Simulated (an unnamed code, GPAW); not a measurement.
# CdF2 (model structure): second-harmonic generation and kin

Aim: the second-order susceptibility of CdF2 (model structure), which has no centre of inversion. The cell was made here by substitution or stacking, whether or not such a phase is known. The cell is first relaxed with the unnamed code.

Main program and level: GPAW 26.7.0; DFT, PBE, plane-wave PAW (GPAW data sets), scalar-relativistic, independent-particle second-harmonic generation.

Most raw output is cut from this account.

**1. Set-up**

The cell holds 3 atoms: 1 Cd and 2 F. Its edges and angles: a = 3.128 Å, b = 3.128 Å, c = 28.211 Å, α = 90.0°, β = 90.0°, γ = 90.0°. All Cl replaced by F in a single layer of CdCl2. Vacuum lies along c. The height across the vacuum is the one that the program set for its solve, not the one typed.

Coordinates:

```cif
data_structure
_symmetry_space_group_name_H-M 'P 1'
_symmetry_Int_Tables_number 1
_cell_length_a 3.1281
_cell_length_b 3.1281
_cell_length_c 28.2114
_cell_angle_alpha 90.000
_cell_angle_beta 90.000
_cell_angle_gamma 90.000
_cell_volume 276.05
loop_
_atom_site_label
_atom_site_type_symbol
_atom_site_fract_x
_atom_site_fract_y
_atom_site_fract_z
_atom_site_occupancy
Cd1 Cd 0.00000 0.00000 0.33453 1
F2 F 0.50000 0.00000 0.29543 1
F3 F 0.00000 0.50000 0.37362 1
```

**2. Relaxation**

The structure was built or cut out here, so it is relaxed before any spectrum is computed.

This step: DFT, PBE, plane-wave PAW, default files, scalar-relativistic, relaxation (unnamed code).

input.yaml

```yaml
crystal:
  lattice:
    - [3.12810118, 0.0, 0.0]
    - [0.0, 3.12810118, 0.0]
    - [0.0, 0.0, 18.87485745]
  atoms:
    - { symbol: Cd, position: [0.0, 0.0, 0.5] }
    - { symbol: F, position: [0.5, 0.0, 0.44157016] }
    - { symbol: F, position: [0.0, 0.5, 0.55842984] }
  periodic: [true, true, false]
kpoints:
  mp_grid: { grid: [7, 7, 1] }
scf:
  occupations: { method: fermi_dirac, width: 0.05 }
hamiltonian:
  xc: pbe
output:
  forces: true
  stress: true
relax:
  f_tol: 0.02
  max_steps: 50
  cell: {}
```

On the command line:

```console
dft run input.yaml --threads 1 --pin off --max-ram 4096MiB --backend cpu --events-out ev --progress --plain --runs-dir out
```

Elapsed: 75 s, on 1 thread of Arm Neoverse V2, shared host; peak memory 0.47 GiB.

With the open boundary the program solves in a cell lengthened to 28.2 Å along the normal; volumes below are of that cell.

Relaxation path:

| step | energy less that of the first step (eV) | largest force component (eV/Å) | volume (Å³) |
| --- | --- | --- | --- |
| 1 | 0.0000 | 4.5251 | 276.05 |
| 2 | -1.4026 | 1.2588 | 303.74 |
| 3 | -1.6333 | 0.3303 | 326.29 |
| 4 | -1.6527 | 0.0777 | 342.06 |
| 5 | -1.6558 | 0.0499 | 339.14 |
| 6 | -1.6564 | 0.0001 | 338.69 |
| 7* | -1.8131 | 0.0069 | 338.69 |
| 8 | -1.8888 | 0.0023 | 359.68 |
| 9 | -1.9148 | 0.0601 | 391.03 |
| 10 | -1.9150 | 0.0193 | 391.43 |
| 11 | -1.9149 | 0.0002 | 391.59 |
| 12* | -1.9861 | 0.0001 | 391.59 |
| 13 | -1.9943 | 0.0237 | 413.59 |
| 14 | -1.9924 | 0.0004 | 417.28 |
| 15* | -2.0088 | 0.0003 | 417.28 |
| 16 | -2.0078 | 0.0014 | 420.75 |
| 17* | -2.0093 | 0.0014 | 420.75 |

Relaxation steps marked * repeat the geometry before them on a plane-wave basis chosen anew for their cell, so energy and pressure can jump there.

Forces are held to the 8 operations that the run works with; a distortion that breaks them can't arise in this run.

| cell as run | before | after | change |
| --- | --- | --- | --- |
| a (Å) | 3.128 | 3.862 | +23.5 % |
| b (Å) | 3.128 | 3.862 | +23.5 % |

The atoms that moved most (Å, along periodic axes as changes of fractional coordinates times the final cell, across vacuum about the mean position):

| atom | dx | dy | dz | length |
| --- | --- | --- | --- | --- |
| F3 | 0.000 | 0.000 | -0.166 | 0.166 |
| F2 | 0.000 | 0.000 | 0.166 | 0.166 |

Final coordinates:

```xyz
3
Lattice="3.8619 0.0000 0.0000 0.0000 3.8619 0.0000 0.0000 0.0000 28.2114" Properties=species:S:1:pos:R:3
Cd    0.0000    0.0000    9.4374
F     1.9309    0.0000    8.5010
F     0.0000    1.9309   10.3738
```

The relaxation ends with a largest force component of 0.0014 eV/Å.

**3. Ground state**

First the ground state: is it a metal or has it a gap?

This step: DFT, PBE, plane-wave PAW (GPAW data sets), scalar-relativistic, ground state (GPAW 26.7.0).

The cell differs from the one that the last finished run ended in (c 28.211 → 18.875 Å).

gs.py

```python
from ase import Atoms
from ase.dft.bandgap import bandgap
from gpaw import GPAW, PW, FermiDirac

atoms = Atoms(['Cd', 'F', 'F'],
              cell=[[3.861886697500, 0.000000000000, 0.000000000000],
                    [0.000000000000, 3.861886697500, 0.000000000000],
                    [0.000000000000, 0.000000000000, 18.874857450000]],
              scaled_positions=[[1.000000000000, 1.000000000000, 0.500000000000],
                                [0.500000000000, 0.000000000000, 0.450388016400],
                                [0.000000000000, 0.500000000000, 0.549611983600]],
              pbc=[True, True, False])
atoms.calc = GPAW(mode=PW(400), xc='PBE', kpts={'size': (6, 6, 1), 'gamma': True},
                  occupations=FermiDirac(0.05), maxiter=150, txt='gs.txt')
print('energy (eV)', atoms.get_potential_energy())
print('Fermi level (eV)', atoms.calc.get_fermi_level())
print('valence electrons', atoms.calc.get_number_of_electrons())
print('gap (eV)', bandgap(atoms.calc, output=None)[0])
print('direct gap (eV)', bandgap(atoms.calc, direct=True, output=None)[0])
atoms.calc.write('gs.gpw')
```

On the command line:

```console
OMP_NUM_THREADS=1 python gs.py
```

This step gave:

```
energy                 : -8.073 eV
Fermi energy           : -5.725 eV
gap on the k-mesh      : 3.766 eV
direct gap on the mesh : 3.903 eV
electrons              : 26
```

There is a gap, 3.77 eV on this mesh (points off the mesh can give less).

**4. Momentum matrix elements**

First the matrix elements, on the mesh without point-group folding.

This step: DFT, PBE, plane-wave PAW (GPAW data sets), scalar-relativistic, bands at fixed density, momentum matrix elements (GPAW 26.7.0).

nlo.py

```python
from ase.dft.bandgap import bandgap
from gpaw import GPAW, FermiDirac
from gpaw.nlopt.matrixel import make_nlodata

calc = GPAW('gs.gpw').fixed_density(kpts={'size': (14, 14, 1), 'gamma': True}, nbands=32, convergence={'bands': 26},
                                    occupations=FermiDirac(0.001), symmetry={'point_group': False, 'time_reversal': True}, txt='nlo.txt')
print('gap (eV)', bandgap(calc, output=None)[0])
print('direct gap (eV)', bandgap(calc, direct=True, output=None)[0])
print('top band over the Fermi level (eV)', min(calc.get_eigenvalues(kpt=k)[25] for k in range(len(calc.get_ibz_k_points()))) - calc.get_fermi_level())
calc.write('nlo.gpw', mode='all')
make_nlodata('nlo.gpw', ni=1, nf=26).write('mml.npz')
```

On the command line:

```console
OMP_NUM_THREADS=1 python nlo.py
```

**5. Second-harmonic generation**

χ(2) couples two photons to one and vanishes in a crystal with a centre of inversion.

This step: DFT, PBE, plane-wave PAW (GPAW data sets), scalar-relativistic, independent-particle second-harmonic generation (GPAW 26.7.0).

shg.py

```python
import numpy as np
from gpaw.mpi import world
from gpaw.nlopt.basic import NLOData
from gpaw.nlopt.shg import get_shg

nlodata = NLOData.load('mml.npz', comm=world)
w = np.linspace(0.05, 6, 121)
for pol in ['xxz', 'zxx']:
    x = get_shg(nlodata, freqs=w, eta=0.1, pol=pol, eshift=1.0, gauge='lg', out_name=f'shg_{pol}.npy')
    np.savetxt(f'shg_{pol}.txt', np.c_[w, x[1].real * 1e12, x[1].imag * 1e12], fmt='%.5g', header='eV, Re and Im chi(2) in pm/V')
```

On the command line:

```console
OMP_NUM_THREADS=1 python shg.py
```

Numbers from this step:

- largest chi(2) component at low energy: 1.119 nm pm/V
- largest chi(2) at a resonance: 11.97 nm pm/V

The |χ(2)(−2ω;ω,ω)| by pump photon energy; values in nm pm/V:

| pump photon energy (eV) | xxz | zxx |
| --- | --- | --- |
| 0.2 | 1.12 | 0.183 |
| 0.4 | 1.14 | 0.191 |
| 0.6 | 1.17 | 0.204 |
| 0.8 | 1.21 | 0.225 |
| 1.0 | 1.27 | 0.254 |
| 1.2 | 1.35 | 0.294 |
| 1.4 | 1.46 | 0.348 |
| 1.6 | 1.61 | 0.423 |
| 1.8 | 1.81 | 0.528 |
| 2.0 | 2.10 | 0.682 |
| 2.2 | 2.57 | 0.912 |
| 2.4 | 3.45 | 1.62 |
| 2.6 | 4.20 | 3.23 |
| 2.8 | 3.97 | 2.75 |
| 3.0 | 6.77 | 2.74 |
| 3.2 | 7.28 | 2.53 |
| 3.4 | 7.46 | 2.51 |
| 3.6 | 7.82 | 3.16 |
| 3.8 | 9.18 | 3.91 |
| 4.0 | 10.3 | 3.46 |
| 4.2 | 7.79 | 2.42 |
| 4.4 | 4.96 | 2.21 |
| 4.6 | 5.34 | 1.27 |
| 4.8 | 3.84 | 8.18 |
| 5.0 | 1.35 | 11.7 |
| 5.2 | 5.61 | 9.38 |
| 5.4 | 2.54 | 9.53 |
| 5.6 | 2.67 | 8.10 |
| 5.8 | 3.40 | 6.88 |
| 6.0 | 1.44 | 7.11 |

**6. Shift current**

The shift current is the intrinsic part of the bulk photovoltaic effect.

This step: DFT, PBE, plane-wave PAW (GPAW data sets), scalar-relativistic, independent-particle shift current (GPAW 26.7.0).

shift.py

```python
import numpy as np
from ase.units import Ha
from gpaw.mpi import world
from gpaw.nlopt.basic import NLOData
from gpaw.nlopt.shift import get_shift

nlodata = NLOData.load('mml.npz', comm=world)
w = np.linspace(0.0, 8, 121)
for pol in ['xxz', 'zxx']:
    x = get_shift(nlodata, freqs=w, eta=0.05, pol=pol, eshift=1.0 / Ha, Etol=0.01, out_name=f'shift_{pol}.npy')
    np.savetxt(f'shift_{pol}.txt', np.c_[w, x[1].real * 1e6], fmt='%.5g', header='eV, sigma in uA/V^2')
```

On the command line:

```console
OMP_NUM_THREADS=1 python shift.py
```

Read-outs, printed or worked out from the files:

| Item | Value |
| --- | --- |
| largest shift conductivity in size | 2.029 nm uA/V² |

The shift-current conductivity by photon energy; values in nm uA/V²:

| photon energy (eV) | xxz | zxx |
| --- | --- | --- |
| 0.5 | 1.4e-4 | 2.6e-5 |
| 1.0 | 2.8e-4 | 5.6e-5 |
| 1.5 | 3.9e-4 | 9.4e-5 |
| 2.0 | 4.4e-4 | 1.5e-4 |
| 2.5 | 3.8e-4 | 2.3e-4 |
| 3.0 | 4.2e-5 | 3.7e-4 |
| 3.5 | -0.00110 | 6.7e-4 |
| 4.0 | -0.00528 | 0.00143 |
| 4.5 | -0.0340 | 0.00489 |
| 5.0 | -1.77 | 0.190 |
| 5.5 | -0.219 | 0.0703 |
| 6.0 | -0.233 | -0.00608 |
| 6.5 | 0.555 | -0.0964 |
| 7.0 | 0.199 | 0.161 |
| 7.5 | 0.390 | 0.269 |
| 8.0 | 0.393 | 0.316 |

**7. Scissors in SHG of 2 eV**

The gap is opened by hand; the transitions move up and the static response falls.

This step: DFT, PBE, plane-wave PAW (GPAW data sets), scalar-relativistic, independent-particle second-harmonic generation (GPAW 26.7.0).

shg.py

```python
import numpy as np
from gpaw.mpi import world
from gpaw.nlopt.basic import NLOData
from gpaw.nlopt.shg import get_shg

nlodata = NLOData.load('mml.npz', comm=world)
w = np.linspace(0.05, 6, 121)
for pol in ['xxz', 'zxx']:
    x = get_shg(nlodata, freqs=w, eta=0.2, pol=pol, eshift=2.0, gauge='lg', out_name=f'shg_{pol}.npy')
    np.savetxt(f'shg_{pol}.txt', np.c_[w, x[1].real * 1e12, x[1].imag * 1e12], fmt='%.5g', header='eV, Re and Im chi(2) in pm/V')
```

On the command line:

```console
OMP_NUM_THREADS=1 python shg.py
```

Read-outs, printed or worked out from the files:

| Item | Value |
| --- | --- |
| largest chi(2) component at low energy | 0.8180 nm pm/V |
| largest chi(2) at a resonance | 6.221 nm pm/V |

The |χ(2)(−2ω;ω,ω)| by pump photon energy; values in nm pm/V:

| pump photon energy (eV) | xxz | zxx |
| --- | --- | --- |
| 0.2 | 0.821 | 0.124 |
| 0.4 | 0.830 | 0.128 |
| 0.6 | 0.845 | 0.135 |
| 0.8 | 0.868 | 0.146 |
| 1.0 | 0.898 | 0.161 |
| 1.2 | 0.938 | 0.180 |
| 1.4 | 0.989 | 0.206 |
| 1.6 | 1.05 | 0.240 |
| 1.8 | 1.14 | 0.284 |
| 2.0 | 1.25 | 0.342 |
| 2.2 | 1.40 | 0.422 |
| 2.4 | 1.60 | 0.535 |
| 2.6 | 1.89 | 0.705 |
| 2.8 | 2.34 | 1.01 |
| 3.0 | 2.93 | 1.70 |
| 3.2 | 3.15 | 1.98 |
| 3.4 | 3.84 | 1.99 |
| 3.6 | 4.87 | 2.03 |
| 3.8 | 5.17 | 2.15 |
| 4.0 | 5.33 | 2.49 |
| 4.2 | 5.80 | 2.66 |
| 4.4 | 6.21 | 2.52 |
| 4.6 | 5.74 | 2.35 |
| 4.8 | 4.43 | 2.09 |
| 5.0 | 3.84 | 1.78 |
| 5.2 | 3.41 | 1.94 |
| 5.4 | 2.33 | 3.85 |
| 5.6 | 0.835 | 4.89 |
| 5.8 | 0.986 | 5.49 |
| 6.0 | 1.43 | 6.22 |

The low-energy χ(2) xxz goes from 1.12 to 0.818 nm pm/V.

**8. Results**

| Item | Value |
| --- | --- |
| largest chi(2) component at low energy (second-harmonic generation, xxz, scissors 1 eV) | 1.12 nm pm/V |
| largest shift conductivity in size (shift current, scissors 1 eV) | 2.03 nm uA/V² |
| largest chi(2) component at low energy (scissors in SHG of 2 eV, xxz) | 0.818 nm pm/V |

χ(2) at low energy, read on the largest component that both runs hold, moves in “scissors in SHG of 2 eV” (-27 %). The largest component at low energy is 1.12 nm pm/V with a scissors shift of 1 eV; the highest resonance of the components run reaches 12 nm pm/V on the program's fine grid, a height that hangs on mesh and broadening. Heights and fine structure depend on the k-mesh and the broadening typed. These are independent-particle sums without local fields or excitons; the scissors shift is typed, and χ(2) falls as the gap grows. The scripts print values over the cell's volume; the tables give them times the cell height, 1.89 nm. Far below the gap xxz and zxx should agree (Kleinman symmetry); they don't here, so these values are doubtful.

[Machine, clock and banner lines and Python warnings are left out of the logs.]

[Logs are printed without paths, hosts, clocks, repeated set-up lines and the standing remarks that a program may print on its own settings, such as how far it seeks lower states.]

[Hosts, paths, dates, database ids (printed as entryN), source tags and the programs' standing remarks are cut or masked in the printed files.]
